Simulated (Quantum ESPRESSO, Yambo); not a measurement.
## A GW run on Mg2Si (Fm-3m) in Yambo, with inputs changed

Aim: change inputs of a GW run on Mg2Si (Fm-3m) and see what moves.

Program: Yambo 5.3.0. Level of theory: PBE and many-body steps on it, plane waves. Results are calculated unless marked as measured.

Most raw output is cut from this account.

### Step 1. The starting structure

It takes space group Fm-3m (No. 225, cubic). The conventional cell has a = 6.350 Å, b = 6.350 Å, c = 6.350 Å, α = 90.00°, β = 90.00°, γ = 90.00°. Mg has 4 Si at 2.75 Å nearest. Nearest to Si lie 8 Mg at 2.75 Å. Farther neighbours are not listed.

Structure file:

```
Mg Si
1.0
     0.00000    3.17500    3.17500
     3.17500    0.00000    3.17500
     3.17500    3.17500    0.00000
Mg Si
2 1
Direct
  0.25000 0.25000 0.25000
  0.75000 0.75000 0.75000
  0.00000 0.00000 0.00000
```

The cell and positions come from the Crystallography Open Database and are kept as given unless a step says otherwise.

### Step 2. Base

This step: Yambo 5.3.0; G0W0 on PBE, plane waves, norm-conserving pseudopotentials.

G0W0 replaces the xc potential by the self-energy, built once from these orbitals. Only a window of levels is corrected, while the sums run over the empty bands that the input names.

Input file gw2.in:

```
HF_and_locXC
gw0
dyson
ppa
em1d
rim_cut
RandQpts= 1000000
RandGvec= 1 RL
EXXRLvcs= 76 Ry
VXCRLvcs= 304 Ry
Chimod= "HARTREE"
% BndsRnXp
 1 | 246 |
%
NGsBlkXp= 16 Ry
% LongDrXp
 1 | 1 | 1 |
%
% GbndRnge
 1 | 246 |
%
DysSolver= "n"
ExtendOut
PPAPntXp= 27.21138 eV
% QPkrange
 1 | 1 | 11 | 14 |
 7 | 7 | 11 | 14 |
%
```

Run with:

```
OMP_NUM_THREADS=1 mpirun -n 4 yambo -F gw2.in -J gw2 -C gw2 > gw2.log
```

It took 7.6 min on 4 MPI ranks of Arm Neoverse V2, shared host; peak memory 2 GiB.

This step gave:

| Quantity | Value |
| --- | --- |
| G0W0 gap on the points computed | 0.6682 eV |
| starting gap on the mesh | 0.2027 eV |
| k of the valence top | 0, 0, 0 |
| k of the conduction bottom | 0, -0.5, -0.5 |
| least direct G0W0 gap on the computed points | 2.363 eV |
| Z at the valence top | 0.7609 |
| Z at the conduction bottom | 0.7825 |

The gap on the mesh goes from 0.20 eV to 0.67 eV, a correction of +0.47 eV.

### Step 3. Pole fitted at another frequency

gw6.in, as its differences from gw2.in of step 2:

```diff
@@ -23,3 +23,3 @@
 ExtendOut
-PPAPntXp= 27.21138 eV
+PPAPntXp= 5 eV
 % QPkrange
```

Run with:

```
OMP_NUM_THREADS=1 mpirun -n 4 yambo -F gw6.in -J gw6 -C gw6 > gw6.log
```

Wall time 7.6 min (4 MPI ranks); peak memory 2 GiB.

Numbers from this step:

```
G0W0 gap on the points computed              : 0.6318 eV
starting gap on the mesh                     : 0.2027 eV
k of the valence top                         : 0, 0, 0
k of the conduction bottom                   : 0, -0.5, -0.5
least direct G0W0 gap on the computed points : 2.327 eV
Z at the valence top                         : 0.7320
Z at the conduction bottom                   : 0.7557
```

Against G0W0 in Yambo (4×4×4 mesh, 246 bands, screening to 217.7 eV, Godby-Needs plasmon pole), the gap moves by −0.036 eV.

### Step 4. Core charge in Vxc

gw7.in, as its differences from gw6.in of step 3:

```diff
@@ -23,3 +23,3 @@
 ExtendOut
-PPAPntXp= 5 eV
+PPAPntXp= 27.21138 eV
 % QPkrange
@@ -28 +28,2 @@
 %
+UseNLCC
```

Run with:

```
OMP_NUM_THREADS=1 mpirun -n 4 yambo -F gw7.in -J gw7,gw2_W -C gw7 > gw7.log
```

The job ended after 4.1 min (4 MPI ranks; peak memory 2 GiB; 16 min of CPU time).

Numbers from this step:

| Property | Result |
| --- | --- |
| G0W0 gap on the points computed | 0.5476 eV |
| starting gap on the mesh | 0.2027 eV |
| k of the valence top | 0, 0, 0 |
| k of the conduction bottom | 0, -0.5, -0.5 |
| least direct G0W0 gap on the computed points | 2.476 eV |

Against G0W0 in Yambo (4×4×4 mesh, 246 bands, screening to 217.7 eV, Godby-Needs plasmon pole), the gap moves by −0.121 eV.

### Step 5. More bands than the database holds

gw8.in, as its differences from gw7.in of step 4:

```diff
@@ -12,3 +12,3 @@
 % BndsRnXp
- 1 | 246 |
+ 1 | 1758 |
 %
@@ -19,3 +19,3 @@
 % GbndRnge
- 1 | 246 |
+ 1 | 1758 |
 %
@@ -28,2 +28 @@
 %
-UseNLCC
```

Run with:

```
OMP_NUM_THREADS=1 mpirun -n 4 yambo -F gw8.in -J gw8 -C gw8 > gw8.log
```

Elapsed: 3.3 s, on 4 MPI ranks; peak memory 0.99 GiB.

The run stopped with an error after 3.3 s.

The program's words: [ERROR] STOP signal received while in[05.01] Setup: observables and procedures [ERROR] Error in parallel wf distribution (Dipole ic)

The fault put into this input: more bands than the database holds.

### Step 6. The runs together

Times are wall times on 4 MPI ranks of Arm Neoverse V2, shared host. The host was busy with other work, so they are no guide to cost.

| run | mesh | bands | screening cutoff (eV) | DFT gap (eV) | gap on the mesh (eV) | direct (eV) | time |
| --- | --- | --- | --- | --- | --- | --- | --- |
| base | 4×4×4 | 246 | 217.7 | 0.203 | 0.668 | 2.363 | 7.6 min |
| pole fitted at another frequency | 4×4×4 | 246 | 217.7 | 0.203 | 0.632 | 2.327 | 7.6 min |
| core charge in Vxc | 4×4×4 | 246 | 217.7 | 0.203 | 0.548 | 2.476 | 4.1 min |

### Step 7. What came out

| Property | Result |
| --- | --- |
| base | 0.668 eV |
| pole fitted at another frequency | 0.632 eV |
| core charge in Vxc | 0.548 eV |
| known limits | not at the basis limit; coarse k mesh |

**Reading.** Pole fitted at another frequency: −0.036 eV against base (keys changed: PPAPntXp). Core charge in Vxc: −0.121 eV against base (keys changed: UseNLCC). Bands and cutoff are finite, so the gap is not at the basis limit. The miss can reach some tenths of an eV and take either sign; the mesh is an error of its own. In the G0W0 runs levels were corrected at 2 k points alone, so a gap called «on the mesh» is the least over those, and an edge elsewhere would be missed. The 4×4×4 mesh is coarse for this cell, which bears on the long-range parts of exchange and screening.

[Paths, hosts, dates, memory and timing lines, banners, echoed tables and standing remarks are left out of the program output.]

[Logs are printed without paths, hosts, clocks, repeated set-up lines and the standing remarks that a program may print on its own settings, such as how far it seeks lower states.]

[Runs of the session that timed out or met a known fault of the program may be left out.]

[Hosts, paths, dates, database ids (printed as entryN), source tags and the programs' standing remarks are cut or masked in the printed files.]

[This study's Quantum ESPRESSO runs used version 7.5.]
